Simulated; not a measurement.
# V_Si in Si (Fd-3m), charge +2, part 2 of 2

Aim: the structure, spin and electronic states of V_Si in Si (Fd-3m) with charge +2. The model is a cell of 54 host atoms with 1 Si taken out.

Plane-wave PAW DFT, PBEsol; relaxation and single points of a defect supercell at fixed charge in a uniform background.

So far: The structure; Relaxation, PBEsol.

### 3. Single point on the relaxed structure

Level of this step: plane-wave PAW DFT, PBEsol; single point of a charged defect supercell on the structure relaxed with PBEsol.

The relaxed structure is kept and the sampling changed to a 2×2×2 shifted mesh. This run also reports how far each state near the gap is spread, and the spin density at the nuclei.

The sampling is now a 2×2×2 shifted mesh.

qp2_M2.point/input.yaml reads:

```yaml
crystal:
  checkpoint: "../qp2_M2.relax.run"
  host: checkpoint
total_charge: 2
basis:
  ecutwfc: 420
  xc_grid: 2
hamiltonian:
  xc: pbesol
kpoints:
  mp_grid: { grid: [2, 2, 2], shift: [0.5, 0.5, 0.5] }
magnetization:
  spin_polarized: true
  initial_magnetization: 2
  spin_locking: { lock_magnetization: hard }
scf:
  occupations: { method: fermi_dirac, width: 0.01 }
  max_iter: 60
output:
  forces: true
  eigenvalues: true
  charged_corrections:
    epsilon: 13.29
    static_epsilon: 13.29
    defect_position: [0.5, 0.5, 0.5]
  eigenstates: { localisation: true }
  populations: true
  efg: {}
checkpoint:
  read: "../qp2_M2.relax.run"
  write: "../qp2_M2.point.run"
  compress: false
  write_wavefunctions: false
  write_every: 100000
```

On the command line:

```
$ dft run input.yaml --threads 4 --pin off --max-ram 6594MiB --backend cpu --events-out ev --progress --plain --runs-dir out
```

Numbers of over 12 decimals in the logs are rounded to 6 here.

What it wrote:

```text
[...]
crystal.checkpoint: the structure is that of <dir>, a `relax` run, at its step 10: its result, under pbesol at a charge of 2 e; 53 atoms read, 0 with a starting moment; crystal.structure_sha256 for this input is
[...]
Crystal: 53 atoms, lattice volume = 1082.920 Å³
Basis set: ecut = 420 eV, 21187 PW (Γ), exchange–correlation on 160×160×160 points (8 copies of the dense FFT grid, shifted against one another)
Bands: 159, of which v1, the nominal top of the filled ones, is band 105 counted from 1 (104 counted from 0)
Symmetry: 1 space group operations
[...]
k-points: 4 of 8 (time reversal used)
[...]
Stability of the state it starts from, as read at its close in the collinear treatment: not read negative (Ritz values of 1 − χ₀K, real part plus size of imaginary part, from 1.1 to 1.9, by its mixing steps under no symmetry); [...]
Starting moments: Σ|m| = 2 μB on 53 of 53 sites; this step starts from the density that it was given
[...]
iter 1 solved again at ethr=3.14e-4 eV; its pass at ethr=3.10e-3 eV (dr2=6.59e-1 eV) is discarded
[...]
SCF iter  12: F=-32946.628891 eV  HF=-32946.628891 eV  |F-HF|=2.18e-11  |Δ(HF+E_count)|=   1.11e-9  Δρ=8.46e-8 (↑8.46e-8 ↓7.60e-8)  dr2=1.62e-10  dr2_m=5.74e-11  M=2.000 μB ∫|m|=2.017 μB  ethr=1.00e-12  ⟨swp⟩=3.0  Hψ=2158  notcnv=0
SCF 1 converged in 12 iterations: F = -32946.628891 eV  dr2 = 1.62e-10
[...]
SCF converged after 12 iterations
[...]
Magnetization: 2.0000 μB (106.0000 up, 104.0000 down)
Absolute magnetization: 2.0181 μB (∫|ρ↑−ρ↓|, with the PAW one-centre terms)
[...]
Per-site moments (μB) at R_I (Å): [(0.015955, 0.967763), (0.00890269, 0.965426), (0.011076, 0.965403), [... 50 left out ...]
Free energy (F): -32946.628891 eV
[...]
Internal energy: -32946.627605 eV  (E = F + TS)
E sigma→0 (E₀):  -32946.628248 eV
Entropy (-TS):   -0.001286 eV (-0.024 meV/atom)
Fermi energy:    5.873348 (↑ 6.337867, ↓ 5.478529) eV
[...]
--- Forces (eV/Å), atoms counted from 1 ---
  atom   1  Si    -0.20825798     0.09472665     0.09683523
  atom   2  Si     0.20257740    -0.05667847    -0.05908588
  [... 6 atoms left out ...]
  atom   9  Si    -0.40291913     0.48628563     0.48399977
  [... 11 atoms left out ...]
  atom  21  Si     0.16716885    -0.22150509     0.21915112
  atom  22  Si     0.01432943     0.03875254    -0.02037387
  [... 1 atom left out ...]
  atom  24  Si     0.01604408     0.07434917    -0.02403296
  atom  25  Si     0.16766240     0.21854010    -0.21993317
  atom  26  Si     0.01664958    -0.01860571     0.03714825
  atom  27  Si    -0.17076119    -0.19752676    -0.19533083
  [... 3 atoms left out ...]
  atom  31  Si     0.01521083    -0.02201595     0.07328057
  [... 7 atoms left out ...]
  atom  39  Si    -0.02111360     0.06591723    -0.09705055
  [... 3 atoms left out ...]
  atom  43  Si    -0.02012156    -0.09832494     0.06341924
  [... 10 atoms left out ...]
  max |Σ_I F_I| component: 1.60e-6 eV/Å
--- PAW observables at the nuclei: V_zz in 10²¹ V/m², potentials from the cell's mean, atoms counted from 1 ---
  [... 16 lines on atoms farther from the defect left out ...]
  atom   9  Si V_zz =    +8.614391   η = 0.0163   by run symmetry: allowed
            electrostatic potential = -1357.685708 V   contact ρ = 12764.793727 e/Å³   contact ρ_s (e/Å³): all electrons +0.445121, valence +0.467388
  [... 22 lines on atoms farther from the defect left out ...]
  atom  21  Si V_zz =    +6.730420   η = 0.0697   by run symmetry: allowed
[...]
atom  22  Si V_zz =    +0.993464   η = 0.3054   by run symmetry: allowed
[...]
atom  24  Si V_zz =    +1.122294   η = 0.2875   by run symmetry: allowed
[...]
atom  25  Si V_zz =    +6.731741   η = 0.0698   by run symmetry: allowed
[...]
atom  26  Si V_zz =    +0.990659   η = 0.3083   by run symmetry: allowed
[...]
atom  27  Si V_zz =    +6.779885   η = 0.0525   by run symmetry: allowed
[...]
atom  31  Si V_zz =    +1.123262   η = 0.2861   by run symmetry: allowed
[...]
atom  39  Si V_zz =    +1.228923   η = 0.2053   by run symmetry: allowed
[...]
atom  43  Si V_zz =    +1.229078   η = 0.2005   by run symmetry: allowed
[...]
--- Charged-cell corrections in eV (Makov–Payne, q = +2.000 e, ε = 13.290) ---
[...]
E_corr1          = +0.609487  (monopole, q²α_M/2εL)
[...]
--- Band table (eV; the first three rows and the last of 8) ---
[...]
[... further k-points left out ...]
--- Löwdin populations: 53 sites ---
  site symbol       q [e]    m [muB]
     0     Si      3.9300     0.0320
     1     Si      3.9308     0.0164
  [... 6 atoms left out ...]
     8     Si      3.8481     0.2807
  [... 11 atoms left out ...]
    20     Si      3.9207     0.2206
    21     Si      3.9274     0.0230
  [... 1 atom left out ...]
    23     Si      3.9276     0.0188
    24     Si      3.9206     0.2207
    25     Si      3.9274     0.0230
    26     Si      3.9209     0.1351
  [... 3 atoms left out ...]
    30     Si      3.9276     0.0188
  [... 7 atoms left out ...]
    38     Si      3.9306     0.0183
  [... 3 atoms left out ...]
    42     Si      3.9306     0.0182
  [... 10 atoms left out ...]
  spilling = 0.009427 (of n_electrons = 210.000000)
```

Elapsed: 1.9 min, on 4 threads of Arm Neoverse V2, shared host; peak memory 3.6 GiB; 7.1 min of CPU time.

Under PBEsol at a 2×2×2 shifted mesh the largest force component on this structure is 0.49 eV/Å, so it isn't at rest in these settings.

States next to the filling edge at the first k-point, on the run's own zero (eigenstates.tsv). The participation number counts the atoms that a state is spread over, of 53; bands count from 0.

```tsv
spin	band	energy (eV)	occupation	participation	largest share on	share
down	97	4.855	1.00	37.4	Si48	0.04
down	98	4.904	1.00	40.2	Si27	0.06
down	99	4.944	1.00	47.6	Si1	0.03
down	100	5.014	1.00	42.3	Si12	0.04
down	101	5.088	1.00	43.0	Si39	0.03
down	102	5.154	1.00	47.9	Si19	0.03
down	103	5.576	0.00	45.2	Si1	0.03
down	104	5.690	0.00	44.4	Si1	0.04
down	105	6.430	0.00	12.7	Si27	0.23
down	106	6.561	0.00	26.3	Si27	0.09
down	107	6.783	0.00	40.9	Si21	0.07
up	100	4.972	1.00	42.4	Si12	0.04
up	101	5.048	1.00	42.8	Si36	0.03
up	102	5.106	1.00	47.4	Si19	0.03
up	103	5.523	1.00	44.6	Si1	0.03
up	104	5.623	1.00	43.4	Si9	0.04
up	105	6.268	1.00	11.8	Si27	0.23
up	106	6.408	0.00	21.5	Si27	0.12
up	107	6.681	0.00	17.5	Si21	0.15
up	108	6.840	0.00	50.2	Si17	0.03
up	109	6.906	0.00	46.6	Si9	0.05
up	110	6.912	0.00	31.8	Si25	0.09
```

Under PBEsol at the first k-point of a 2×2×2 shifted mesh, the highest filled state is spin up, spread over 12 of 53 atoms, and the lowest empty one, 0.69 eV below it, is spin down, spread over 45 of 53 atoms.

Löwdin populations of the atoms near the centre, and their excess over far atoms of the same element, which can also hold differences between inequivalent host sites (the log counts sites from 0):

```tsv
atom	distance from the centre (Å)	electrons	excess
Si21	2.48	3.921	-0.006
Si25	2.48	3.921	-0.006
Si27	2.49	3.921	-0.006
Si9	3.09	3.848	-0.079
Si22	3.83	3.927	0.000
Si26	3.83	3.927	0.000
Si24	3.83	3.928	0.000
Si31	3.84	3.928	0.000
```

The largest moments in the atoms' spheres: Si9 0.08, Si25 0.07, Si21 0.07, Si27 0.05, Si45 0.02, Si1 0.02 μB.

Contact couplings A = (2/3) μ0 ge μB gN μN ρs / (2S h), for each element's most abundant magnetic isotope:

```tsv
atom	isotope	distance from the centre (Å)	contact spin density (e/Å³)	A (MHz)
Si21	29Si	2.48	0.666	-43.9
Si25	29Si	2.48	0.666	-43.8
Si27	29Si	2.49	0.543	-35.8
Si9	29Si	3.09	0.445	-29.3
Si50	29Si	5.92	0.352	-23.2
Si46	29Si	5.92	0.351	-23.1
Si44	29Si	5.92	0.217	-14.3
Si34	29Si	5.92	0.210	-13.8
Si28	29Si	5.92	0.197	-13.0
Si32	29Si	5.92	0.197	-13.0
```

From the caveats of place-levels on the PBEsol run of this state at a 2×2×2 shifted mesh, each cut to its opening words:

- charge +2 (2 μB): how wide its charge is, is not read beside other atoms or cores, and a band state would take no correction
- charge +2 (2 μB): its displacements don't fall off away from the defect: farther atoms stand 0.021 Å off the host's places
- charge +2 (2 μB): its moments are held at its close (magnetization.spin_locking), by a field of 0.395 eV a Bohr magneton, and its energy and levels are of the state that this [...]

### 4. Summary of results

```yaml
charge: +2
total_moment: 2.00 μB, locked in the input
energy_over_the_lowest_state_of_this_charge_uncorrected: 0.66 eV
energy_gained_in_the_first_finished_relaxation_of_this_state_as_set_up: 1.11 eV, from the randomly displaced start
largest_displacement_from_the_ideal_sites: 0.74 Å
atoms_nearest_to_the_centre: Si 2.48, Si 2.48, Si 2.49, Si 3.09, Si 3.83, Si 3.83, Si 3.83, Si 3.84, Si 3.84, Si 3.84, Si 3.84, Si 3.84, Si 3.84 Å
highest_filled_state_at_the_first_k_point: spin up, spread over 12 of 53 atoms
lowest_empty_state_at_the_first_k_point: 0.69 eV below it, spin down, spread over 45 of 53 atoms
```

What this shows: At charge +2 the cell relaxes by 1.11 eV from its start (a figure that depends in part on that start) in its first finished relaxation; after the last one (PBEsol) atoms stand up to 0.74 Å from the ideal sites; at the first k-point the highest filled state is spread over 12 of 53 atoms and the lowest empty one lies 0.69 eV below it. place-levels (PBEsol) holds charge +2 at 0 μB (lowest) and 2 μB (0.59 eV over the lowest), and puts (+2/+1) at 0.00 eV (with band filling) above the valence top, with a gap of 0.46 eV. Another run of this charge, with another spin or start, lies 0.66 eV lower under PBEsol at a 2×2×2 shifted mesh, so this is not the ground state. The energy fell by 1.106 eV from the randomly displaced start; against the sites as typed, Si9 ends farthest off, by 0.74 Å, once the mean shift is taken out. Under PBEsol the spin or a carrier reads as spread out; as far as it is, those hyperfine couplings shrink as the cell grows and aren't those of a centre alone. What this leaves open: PBEsol makes the gap too small and tends to spread out bound carriers; force components of up to 0.49 eV/Å remain in a run at the final settings.

[Logs are printed without paths, hosts, clocks, repeated set-up lines and the standing remarks that a program may print on its own settings, such as how far it seeks lower states.]

[Hosts, paths, dates, database ids (printed as entryN), source tags and the programs' standing remarks are cut or masked in the printed files.]

[A defect's name tells the site on which it was built; relaxed atoms can leave that site.]

[For some hosts the program warned that the k-mesh of the response run may be too coarse for force constants and the static dielectric constant; such warnings are not shown here.]
